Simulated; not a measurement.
# YbH3 (Fm-3m): phonons and vibrational spectra, part 2 of 2

Aim: the phonons of YbH3 (Fm-3m) at a cell relaxed beforehand at this level. After the zone centre comes a 4×4×4 q mesh on a 16×16×16 k mesh.

DFT PBE, scalar-relativistic, plane waves, PAW.

So far. Step 2 (Linear response at the zone centre): Before it was imposed, the acoustic sum rule was missed by 7.0e-6 eV/Å². Small misses are needed for a sound result but don't prove that mesh and cutoff are converged. The lowest optical mode is real, 530 cm⁻¹.

## Step 3: The dispersion

Stability and thermal properties need the whole zone. Linear response on a 4×4×4 q mesh gives force constants as far as a supercell of that size would.

input.yaml

```yaml
crystal:
  lattice:
    - [0.0, 2.5362794435, 2.5362794435]
    - [2.5362794435, 0.0, 2.5362794435]
    - [2.5362794435, 2.5362794435, 0.0]
  atoms:
    - { symbol: Yb, position: [0.0, 0.0, 0.0] }
    - { symbol: H, position: [0.75, 0.75, 0.75] }
    - { symbol: H, position: [0.25, 0.25, 0.25] }
    - { symbol: H, position: [0.5, 0.5, 0.5] }
kpoints:
  mp_grid: { grid: [16, 16, 16] }
hamiltonian:
  xc: pbe
scf:
  occupations: { method: methfessel_paxton, width: 0.2 }
output:
  eigenvalues: true
phonons:
  method: dfpt
  qmesh: [4, 4, 4]
  temperatures: { t_max: 1000, t_step: 50 }
  qpath:
    path:
      - [[0.0, 0.0, 0.0], [0.5, 0.0, 0.5], [0.625, 0.25, 0.625]]
      - [[0.375, 0.375, 0.75], [0.0, 0.0, 0.0], [0.5, 0.5, 0.5], [0.5, 0.25, 0.75], [0.5, 0.0, 0.5]]
    npoints: 10
```

The run is started by

```
dft run input.yaml --threads 8 --pin off --max-ram 14336MiB --backend cpu --events-out ev --progress --plain --runs-dir out
```

Numbers of over 12 decimals in the logs are rounded to 6 here.

Log:

```text
[...]
Crystal: 4 atoms, lattice volume = 32.630 Å³
Basis set: ecut = 420 eV, 609 PW (Γ), exchange–correlation on 48×48×48 points (8 copies of the dense FFT grid, shifted against one another)
Bands: 18, of which v1, the nominal top of the filled ones, is band 14 counted from 1 (13 counted from 0)
Symmetry: 48 space group operations
k-points: 145 of 4096
[...]
SCF iter   1: F=—  HF=-13845.807438 eV  |F-HF|=—  |Δ(HF+E_count)|=         —  Δρ=1.77e-1  dr2=9.62e0  ethr=3.10e-3  ⟨swp⟩=5.0  Hψ=12338  notcnv=0
[...]
SCF iter  12: F=-13844.158932 eV  HF=-13844.158932 eV  |F-HF|=1.82e-12  |Δ(HF+E_count)|=  1.82e-11  S|Δr|=    0.00e0  Δρ=7.07e-8  dr2=1.06e-12  ethr=1.00e-12  ⟨swp⟩=9.0  Hψ=16775  notcnv=0
[...]
SCF 1 converged in 12 iterations: F = -13844.158932 eV  dr2 = 1.06e-12
[...]
phonons: the bands overlap, so this run is a metal and interpolates without the dipole-dipole term. If the crystal is really an insulator or semiconductor, its LO-TO splitting is missing
NSCF: frozen V_eff on 145 k-points
[...]
DFPT response loops at q = (0, 0, 0) (fractional): preconditioner auto → Kerker (q_TF=auto, 2.644 Å⁻¹) (partly filled bands, converged f_vac=0.000); β = 1.00, the filter's whole step (`scf.mixing.beta` (0.50) is not read by the response loops under this deck's `scf.mixing.preconditioner`; to damp them name `kerker` or `kerker_dos`, under which they read `scf.mixing.beta`, and type it under 1.00, their step now; both keys bind the ground state too); Broyden in place of MSR1
[...]
SCF converged after 12 iterations
[...]
Free energy (F): -13844.158932 eV
[...]
Internal energy: -13844.264536 eV  (E = F + TS)
E sigma→0 (E₀):  -13844.185333 eV
Entropy (-TS):   0.105603 eV (26.401 meV/atom)
Fermi energy:    12.003091 eV
[...]
--- Band table (eV; the first three rows and the last of 145) ---
  k-point 0: bands = [... 10 lower, 11.7809, 11.7809, 13.4745, 14.7887, 15.1698, 15.1698, 15.1698, 18.0880]
  k-point 1: bands = [... 10 lower, 11.7748, 11.7810, 13.1303, 14.6729, 15.2231, 15.2231, 15.6974, 17.9817]
  k-point 2: bands = [... 10 lower, 11.7588, 11.7815, 12.6075, 14.3741, 15.3546, 15.3546, 16.7834, 17.7546]
  k-point 144: bands = [... 10 lower, 11.7522, 11.7664, 11.7849, 11.7849, 15.0570, 20.1137, 20.1137, 20.1999]
--- Phonons (Γ-DFPT): 3 representative perturbations + reference (Σ response iterations 9) ---
  ASR residual: 6.598e-6 → 0.000e0 eV/Å²; symmetrization residual: 8.704e-8 eV/Å²
  ASR residual per site (eV/Å²): 6.60e-6 6.41e-6 6.41e-6 2.03e-6
[...]
--- Phonons (arbitrary-q DFPT): 8 irreducible q on the 4×4×4 mesh ---
  q = [0.0000, 0.0000, 0.0000] (star 1, of the zone-centre solve; hermiticity 2.74e-8, symmetrization 4.02e-12): -0.00 0.00 0.00 530.19 530.19 530.19 1028.71 1028.71 1028.71 1104.48 1104.48 1104.48
  q = [0.0000, 0.0000, 0.2500] (star 8, 3 solved perturbations on 2176 of 4096 k-point pairs; hermiticity 7.26e-8, symmetrization 2.96e-8): 63.74 63.74 107.85 454.33 553.77 553.77 1019.03 1023.44 1023.44 1057.71 1094.20 1094.20
[...]
q = [0.0000, 0.2500, 0.2500] (star 6, 6 solved perturbations in 5424 linear systems a pass and spin channel, the states on 1160 of 4096 k-point pairs; hermiticity 4.99e-8, symmetrization 3.55e-9): 81.12 81.12 105.14 487.11 514.37 514.37 1010.63 1010.63 1035.83 1035.93 1090.52 1090.52
[...]
sum rule: each row above includes the acoustic sum rule's correction from the zone centre's row sums; it moved no ω² by more than (1.31 cm⁻¹)²
  mesh force constants: q→R imaginary residual 1.66e-18; ASR residual 6.598e-6 → 0.000e0 eV/Å²; symmetrization residual 3.553e-15 eV/Å²
  interpolated dispersion: 62 rows × 12 modes
  density of states and harmonic sums: on the 24×24×24 q-mesh, interpolated from the force constants of a 4×4×4 supercell (no non-analytic term)
  largest difference from the sums on the solved wave vectors: F 1.35e-2 eV, S 1.68e-5 and C_V 4.05e-6 eV/K
  zero-point energy: 0.494827 eV/cell   skipped modes (ω ≤ 0): 31, of them read as no rigid motion or as one in doubt: 28 (5.534e-2 modes/cell left out, lowest -124.46 cm⁻¹)   left out of the sums: 4.63e-3 of the cell's modes: C_V's classical limit lies that fraction below 3 k_B per atom; for a crystal, a wire or a layer, F and S can be off by more, and a phonons.interpolated_qmesh denser along its periods is the remedy for the sampling
```

Wall time 6.8 min (8 threads of Intel Xeon Platinum 8259CL at 2.50GHz (Skylake/Cascade Lake), shared host); peak memory 5.9 GiB.

Numbers from this step:

```yaml
sum_rule_residual_before_enforcement: 6.60e-6 eV/Å²
lowest_frequency_on_the_path: -124.5 cm⁻¹
highest_frequency_on_the_path_or_at_a_solved_wavevector: 1111 cm⁻¹
lowest_mode_on_the_q_mesh_acoustic_modes_at_gamma_apart: -124.5 cm⁻¹
```

Frequencies (cm⁻¹) solved at each irreducible wavevector; negative means imaginary. Frequencies by wavevector, by row:

```
q in reciprocal lattice units  star  mode 1  mode 2  mode 3  mode 4  mode 10  mode 11  mode 12
                        0 0 0     1       0       0       0   530.2     1104     1104     1104
                     0 0 0.25     8    63.7    63.7   107.8   454.3     1058     1094     1094
                     0 0 -0.5     4    87.4    87.4   143.5   375.2     1075     1096     1096
                  0 0.25 0.25     6    81.1    81.1   105.1   487.1     1036     1090     1090
                  0 0.25 -0.5    24    78.1    87.7   128.7   374.4     1036     1077     1086
                 0 0.25 -0.25    12    76.2    97.4   127.1   451.4     1043     1066     1073
                  0 -0.5 -0.5     3  -124.5    83.8    83.8   249.4     1048     1048     1069
              0.25 -0.5 -0.25     6    77.2    77.2   105.5   380.6     1042     1042     1111
```

Interpolated from a 4×4×4 q mesh. Phonon branches along the path, in cm⁻¹:

```
    point  branch 1  branch 2  branch 3  branch 4  branch 9  branch 10  branch 11  branch 12
        Γ         0         0         0       530      1029       1104       1104       1104
  halfway        81        81       105       487      1036       1036       1090       1090
        X      -124        84        84       249      1041       1048       1048       1069
  halfway       -94        84        93       265      1035       1042       1048       1088
        U        51        84       113       318      1020       1046       1047       1100
jump to K        51        84       113       318      1020       1046       1047       1100
  halfway        65        88       116       486      1037       1052       1079       1081
        Γ         0         0         0       530      1029       1104       1104       1104
  halfway        64        64       108       454      1023       1058       1094       1094
        L        87        87       144       375      1012       1075       1096       1096
  halfway        85        90       134       380      1025       1045       1074       1093
        W        77        77       106       381      1018       1042       1042       1111
  halfway       -66        86        96       282      1031       1041       1046       1097
        X      -124        84        84       249      1041       1048       1048       1069
```

The phonon density of states has structure finer than the step of the table below, so its rows give means over 50 cm⁻¹, whole bins alone (the curve runs from -125 to 1115 cm⁻¹). Peaks (cm⁻¹: height): 85.0: 0.0916, 125.0: 0.0340, 575.0: 0.0263, 1015.0: 0.0842, 1085.0: 0.0597.

Tetrahedra on a 24×24×24 mesh, mean over bins of 10 cm-1. Interpolated from a 4×4×4 q mesh. The phonon density of states by wavenumber; means over each step:

```
wavenumber (cm⁻¹)  phonon density of states (1/cm⁻¹/cell)
             -100                                  3.4e-4
              -50                                  4.9e-4
                0                                  6.5e-4
               50                                  0.0113
              100                                  0.0394
              150                                 0.00786
              200                                       0
              250                                  3.7e-4
              300                                 0.00155
              350                                 0.00372
              400                                 0.00832
              450                                 0.00794
              500                                  0.0129
              550                                  0.0179
              600                                 0.00733
              650                                       0
              700                                       0
              750                                       0
              800                                       0
              850                                       0
              900                                       0
              950                                 0.00465
             1000                                  0.0438
             1050                                  0.0422
```

The partial phonon density of states has structure finer than the step of the table below, so its rows give means over 25 cm⁻¹, whole bins alone (the curve runs from -129 to 1154 cm⁻¹). Peaks (cm⁻¹: height): H 572.8: 0.0224, 1016.7: 0.0695, 1081.2: 0.0502; Yb 80.6: 0.0585.

Phonopy on the run's constants, 19x19x19 mesh, Gaussian sigma 9.2 cm-1. Interpolated from a 4×4×4 q mesh. Partial phonon density of states against wavenumber; means over each step; values in 1/cm⁻¹/cell:

```
wavenumber (cm⁻¹)        H       Yb
             -100   1.4e-4   2.5e-4
              -75   1.7e-4   4.1e-4
              -50   1.3e-4   3.9e-4
              -25   4.0e-5   1.6e-4
                0   4.8e-5   3.1e-4
               25   1.5e-4  0.00187
               50   3.4e-4  0.00890
               75   8.5e-4   0.0433
              100   4.6e-4   0.0343
              125   1.3e-4   0.0222
              150   1.6e-5  0.00533
              175        0   4.3e-5
              200        0        0
              225   6.6e-6   5.2e-6
              250   2.3e-4   1.4e-4
              275   7.7e-4   3.1e-4
              300  0.00126   3.0e-4
              325  0.00181   2.6e-4
              350  0.00303   2.5e-4
              375  0.00798   2.6e-4
              400  0.00783   1.7e-4
              425  0.00664   1.0e-4
              450  0.00774   8.1e-5
              475   0.0101   7.1e-5
              500   0.0125   7.0e-5
              525   0.0152   7.7e-5
              550   0.0172   8.0e-5
              575   0.0200   7.2e-5
              600  0.00545   1.6e-5
              625   5.9e-5        0
              650        0        0
              675        0        0
              700        0        0
              725        0        0
              750        0        0
              775        0        0
              800        0        0
              825        0        0
              850        0        0
              875        0        0
              900        0        0
              925   2.9e-5        0
              950  0.00306        0
              975   0.0172   8.0e-6
             1000   0.0413   9.0e-5
             1025   0.0614   1.4e-4
             1050   0.0405   4.0e-5
             1075   0.0437   1.1e-5
             1100   0.0304   5.6e-6
             1125  0.00202        0
```

Symmetry leaves 8 wavevectors to solve. The lowest mode among them, the acoustic zeros apart, lies at q = (0, -0.5, -0.5) and is imaginary, 124.5i cm⁻¹, so the energy falls along it.

## Step 4: What came out

```yaml
space_group_within_0p01_a: Fm-3m
volume_per_atom: 8.16 Å³
electronic_character: no gap on this mesh
highest_optical_mode_at_the_zone_centre_no_lo_to_term: 1104 cm⁻¹
lowest_optical_zone_centre_mode: 530 cm⁻¹
lowest_mode_on_the_q_mesh_acoustic_modes_at_gamma_apart: -124 cm⁻¹
highest_frequency_on_the_path_or_at_a_solved_wavevector: 1111 cm⁻¹
imaginary_modes_on_the_4x4x4_q_mesh: yes
```

Modes are clearly imaginary (beyond 10i cm⁻¹) at 1 of the 8 irreducible wavevectors, most at q = (0, -0.5, -0.5) (124.5i cm⁻¹), so this structure is not a minimum of the energy. The optical modes at Γ span 530 to 1104 cm⁻¹. The highest mode in this list at Γ, 1104.5 cm⁻¹, is mostly motion of H (100 % of the kinetic energy). With no gap, or one that is small against the smearing, the frequencies hang on the k mesh and the smearing, most of all near Kohn anomalies. The phonon runs are without spin polarisation, although the cell has an odd electron count. The 4f shell is treated without a U, so valence and screening may be off. Spin-orbit coupling is left out, which can matter for the heavy elements here. A phonon run warned that its eigensolver left some bands unconverged in a pass. These are harmonic frequencies at zero temperature: anharmonic shifts, linewidths and thermal expansion are left out.

[Logs are printed without paths, hosts, clocks, repeated set-up lines and the standing remarks that a program may print on its own settings, such as how far it seeks lower states.]

[Hosts, paths, dates, database ids (printed as entryN), source tags and the programs' standing remarks are cut or masked in the printed files.]
